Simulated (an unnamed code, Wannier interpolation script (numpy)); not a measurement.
# NiPt: Hall response at cheaper and tighter settings, part 3 of 3

Aim: repeat the whole chain for NiPt with tighter settings, and see what each step buys.

unnamed code; PBE, plane waves, spinors with spin–orbit coupling; Wannier interpolation.

So far. Step 8 (Self-consistent run, the unnamed code): The run ends ferromagnetic, in the typed pattern. Step 8 (Self-consistent run, the unnamed code): Against the run before, the free energy moves by -66 meV an atom.

## Step 10: Berry-phase sums

Level of this step: Wannier interpolation of PBE plane-wave DFT on spinors with spin-orbit coupling, norm-conserving fully relativistic potentials; rigid bands, intrinsic parts; majority spin along the axis (Wannier interpolation script (numpy)).

The script again builds its own model from the overlaps and sums it.

berry.in reads:

```
seed = w
model = projections
fermi_energy = 21.21373
temperature = 300
threads = 2
electrons = 20
moments = -0.000 -0.000 0.699  -0.000 -0.000 0.297
meshes = 18 18 15  36 36 30  54 54 45
reduce_mesh = true
outer_window = 11.31 64.88
frozen_window = 11.31 25.21
subspace_iterations = 15
spread_steps = 150
start = atomic
broadening = 0.1
plane = -0.5 -0.5 -0.0  1 0 0  0 1 0
plane_points = 61
node_window = 0.2
node_mesh = 14
tight_binding_limit = true
bands_file = bands.tsv
path = 0 0 0  0 0.5 0  0.5 0.5 0  0 0 0  0 0 0.5  0 0.5 0.5
check_window = 1.5
```

Command:

```console
python berry.py berry.in
```

Output:

```text
Wannier interpolation of Berry-phase quantities

 bands 86, functions 36, k-points 180 (6 6 5), neighbours 6
 states in the outer window: 58 to 69; frozen: 20 to 24
 subspace: Omega_I = 24.4072 A^2 after 15 iterations; least singular value of the projections 6.60e-02; spread descent 61 steps; share on the trial orbitals 0.9905
 total spread 39.5573 A^2
   n      centre (A)                     spread (A^2)
   1    1.3550    1.3550    1.7892     1.3170
   2    1.3550    1.3550    1.7892     1.3192
   3    1.3550    1.3550    1.7892     1.6431
   4    1.3550    1.3550    1.7892     1.6517
   5    1.3550    1.3550    1.7892     1.6037
   6    1.3550    1.3550    1.7892     1.6147
[...]
sums are averaged over 16 operations of the point group (8 with time reversal)
 Fermi level of the model for 20 electrons at 300 K: 21.2125 eV (-1 meV from the typed one)

 bands on the path within 1.5 eV of the Fermi level: miss against the run's own, r.m.s. 3.7 meV, largest 27 meV (1404 levels)
 model ready after 29 s

 anomalous Hall conductivity at the Fermi level (S/cm)
   mesh            T = 0: yz          zx          xy    |  T: yz          zx          xy       seconds   points summed
   18   18   15          0.0         0.0       998.1  |         0.0         0.0       971.2       7.5      4860
   36   36   30          0.0         0.0      1118.0  |         0.0         0.0      1158.9      10.6      7200
   54   54   45          0.0         0.0      1392.1  |         0.0         0.0      1250.9      20.0     13500
 mesh 18 18 15: spin Hall z:xy x:yz y:zx    1671.8    2155.7    1961.1; orbital     747.6     769.6     753.0; Nernst   0.000   0.000  -0.559
 mesh 36 36 30: spin Hall z:xy x:yz y:zx    1714.3    2208.6    2089.0; orbital     871.7     592.5     930.9; Nernst   0.000   0.000  -1.582
 mesh 54 54 45: spin Hall z:xy x:yz y:zx    1736.2    2249.4    2143.0; orbital     808.9     799.4     805.4; Nernst   0.000   0.000  -1.050
 without the off-diagonal position elements, mesh 36 36 30, at T:         0.0         0.0      1161.6
 largest part removed by the averaging on the shifted mesh 18 18 15 (noise of model and mesh): ahc 34, shc 209, ohc 318

 at the Fermi level, T = 300 K: states below 20.001, density of states 3.086 /eV a cell
 anomalous Nernst conductivity yz zx xy (A/(m K)):     0.000     0.000    -1.050
 plasma energies xx yy zz (eV):    5.757    5.757    5.245
 spin moment of the model (muB):    0.000    0.000    0.996
 orbital moment about the atoms (muB):   0.0000   0.0000   0.1100
 spin Hall conductivity ((hbar/e) S/cm); rows current, columns field
   x         0.0        0.0        0.0
             0.0        0.0     2249.4
             0.0    -2143.0        0.0
   y         0.0        0.0    -2249.4
             0.0        0.0        0.0
          2143.0        0.0        0.0
   z         0.0     1736.2        0.0
         -1736.2        0.0        0.0
             0.0        0.0        0.0
 orbital (atom-centred) Hall conductivity ((hbar/e) S/cm); rows current, columns field
   x         0.0        0.0        0.0
             0.0        0.0      799.4
             0.0     -805.4        0.0
   y         0.0        0.0     -799.4
             0.0        0.0        0.0
           805.4        0.0        0.0
   z         0.0      808.9        0.0
          -808.9        0.0        0.0
             0.0        0.0        0.0
[...]
curvature map on 61 x 61 points: largest |Omega| x y z (A^2)       22.1       21.4      102.1

 touching points of neighbouring bands within 0.2 eV: 40 found (13 s; the search isn't exhaustive)
    k (fractional)              lower band  E-EF (eV)  Chern number
   0.0000   0.2582   0.4487       21      -0.005       +1
   0.2582   0.0000   0.4487       21      -0.005       +1
   0.0074  -0.5000   0.4348       18      -0.157 line or unresolved
   0.5000   0.0074   0.4348       18      -0.157 line or unresolved
  -0.3533  -0.3344   0.0000       19      -0.139 line or unresolved
  -0.5000  -0.5000   0.0997       16      -0.020       +2
   0.4374   0.4374   0.0314       15      -0.192       -1
  -0.1298   0.3624   0.0000       21       0.065 line or unresolved
   0.3624  -0.1298   0.0000       21       0.065 line or unresolved
   0.5000   0.0074  -0.4348       18      -0.157 line or unresolved
   0.0074  -0.5000  -0.4348       18      -0.157 line or unresolved
  -0.3460   0.0909   0.0000       21      -0.019 line or unresolved
   0.0908  -0.3460   0.0000       21      -0.019 line or unresolved
   0.0194  -0.2054   0.4346       21      -0.156 line or unresolved
  -0.2054   0.0194   0.4346       21      -0.156 line or unresolved
  -0.4721   0.0201   0.5000       20       0.028 line or unresolved
   0.0201  -0.4721  -0.5000       20       0.028 line or unresolved
   0.0000   0.5000  -0.2872       20       0.119       +1
   0.5000   0.0000  -0.2872       20       0.119       +1
   0.3721   0.3748   0.0000       20       0.117 line or unresolved
  -0.0541  -0.3334   0.0000       21      -0.083 line or unresolved
  -0.3335  -0.0545   0.0000       21      -0.082 line or unresolved
   0.4343  -0.3420   0.0000       18       0.036 line or unresolved
  -0.3366   0.4342   0.0000       18       0.015 line or unresolved
   0.0035   0.2499  -0.5000       23       0.166 line or unresolved
   0.2500   0.0035   0.5000       23       0.166 line or unresolved
   0.1633   0.3772   0.0000       21       0.146 line or unresolved
   0.3772   0.1633   0.0000       21       0.146 line or unresolved
   0.0000  -0.5000   0.2872       20       0.119       -1
  -0.5000   0.0000   0.2872       20       0.119       -1
   0.0000   0.5000   0.4994       19      -0.077 line or unresolved
   0.5000   0.0000   0.4994       19      -0.077 line or unresolved
  -0.3515  -0.1044   0.0000       21       0.009 line or unresolved
  -0.1044  -0.3515   0.0000       21       0.009 line or unresolved
  -0.0116   0.3256   0.0000       21      -0.121 line or unresolved
   0.3256  -0.0116   0.0000       21      -0.121 line or unresolved
   0.0702   0.3384   0.0000       21      -0.058 line or unresolved
   0.3384   0.0702   0.0000       21      -0.057 line or unresolved
   0.0000   0.0000  -0.2651       22       0.082       -1
   0.0000   0.0000   0.2610       21       0.091       -2

 done after 95 s
```

Run time: 95 s. Hardware: 2 threads of Arm Neoverse V1, shared host; peak memory 0.66 GiB; 2.4 min of CPU time.

The model follows the run's bands within 1.5 eV of the Fermi energy to 3.7 meV r.m.s. and 27 meV at worst, inside the 50 and 400 meV that were set as limits.

On the meshes from coarse to fine the Hall conductivity along the spin axis at 300 K reads 971, 1159 and 1251 S/cm. The last step changes it by about 7 %.

On the meshes from coarse to fine the spin Hall component z:xy at 300 K reads 1672, 1714 and 1736 (hbar/e) S/cm. The last step changes it by about 1 %, so at the Fermi energy the sum has settled for this model.

## Step 11: Side by side

```csv
run,Hall conductivity along the spin axis (S/cm),spin Hall conductivity ((hbar/e) S/cm),"miss along the path near the Fermi energy, r.m.s. (eV)",core-minutes
"930 eV, SCF 6×6×5, Wannier 4×4×3",999,1806,0.0286,9.2
"1070 eV, SCF 8×8×6, Wannier 5×5×4",1168,1713,0.0191,15
"1330 eV, SCF 10×10×8, Wannier 6×6×5",1251,1736,0.00366,32
```

The runs together. The anomalous Hall conductivity by shift of the Fermi energy, zero at the neutral filling:

```csv
shift of the Fermi energy (eV),"930 eV, SCF 6×6×5, Wannier 4×4×3 (S/cm)","1070 eV, SCF 8×8×6, Wannier 5×5×4 (S/cm)","1330 eV, SCF 10×10×8, Wannier 6×6×5 (S/cm)"
-1.50,143,399,620
-1.35,403,-330,-292
-1.20,-457,-139,-196
-1.05,-578,-269,-382
-0.95,-183,-1127,-1175
-0.80,-2096,-2595,-2562
-0.65,-2969,-3378,-3264
-0.50,-1582,-2141,-2105
-0.35,-1250,-1445,-1515
-0.20,-20.6,-209,-74.4
-0.05,997,1065,1124
0.00,999,1168,1251
0.05,898,1238,1276
0.20,1468,1722,1836
0.35,1267,1482,1512
0.50,948,1026,1071
0.65,442,492,494
0.80,235,289,270
0.95,141,204,181
1.05,57.6,184,246
1.20,133,150,168
1.35,119,139,163
1.50,122,147,154
```

## Step 12: Outcome

```yaml
hall_conductivity_along_the_spin_axis_930_ev_scf_6x6x5_wannier_4x4x3: 999 S/cm
hall_conductivity_along_the_spin_axis_1070_ev_scf_8x8x6_wannier_5x5x4: 1168 S/cm
hall_conductivity_along_the_spin_axis_1330_ev_scf_10x10x8_wannier_6x6x5: 1251 S/cm
```

**Reading.** From the first to the last of the runs compared the Hall conductivity along the spin axis goes from 999 to 1251 S/cm, at 3.5 times the cost; the last two runs differ by about 83, less than the last mesh step of their own sums (92), so at the Fermi energy no effect of these settings is shown. The key l_leaves_out is set in some of the runs alone, so the orbital Hall values in their logs rest on different operators. The spin Hall value goes 1806 → 1713 → 1736. Even the last cutoff lies under the one recommended for the potentials. The net moment goes 0.87 → 1.04 → 1.02 μB, and the miss along the path 29 → 19 → 3.7 meV. Only the intrinsic part is computed; wherever there are carriers, scattering adds side-jump and skew parts of either sign. The typed magnetic state was kept; it was not shown to be the lowest, and a real sample may order otherwise. The cell comes from a database of computed structures and need not be a phase that has been made.

[Logs and program files are shortened in this print: banners, set-up blocks, solver, clock and traceback lines can be left out without a mark of their own.]

[Logs are printed without paths, hosts, clocks, repeated set-up lines and the standing remarks that a program may print on its own settings, such as how far it seeks lower states.]

[Hosts, paths, dates, database ids (printed as entryN), source tags and the programs' standing remarks are cut or masked in the printed files.]

[Where a cell is said to come from a database of computed structures, the database is the Materials Project.]

[Lattice constants of own cells that a recipe calls measured were typed without a cited source.]
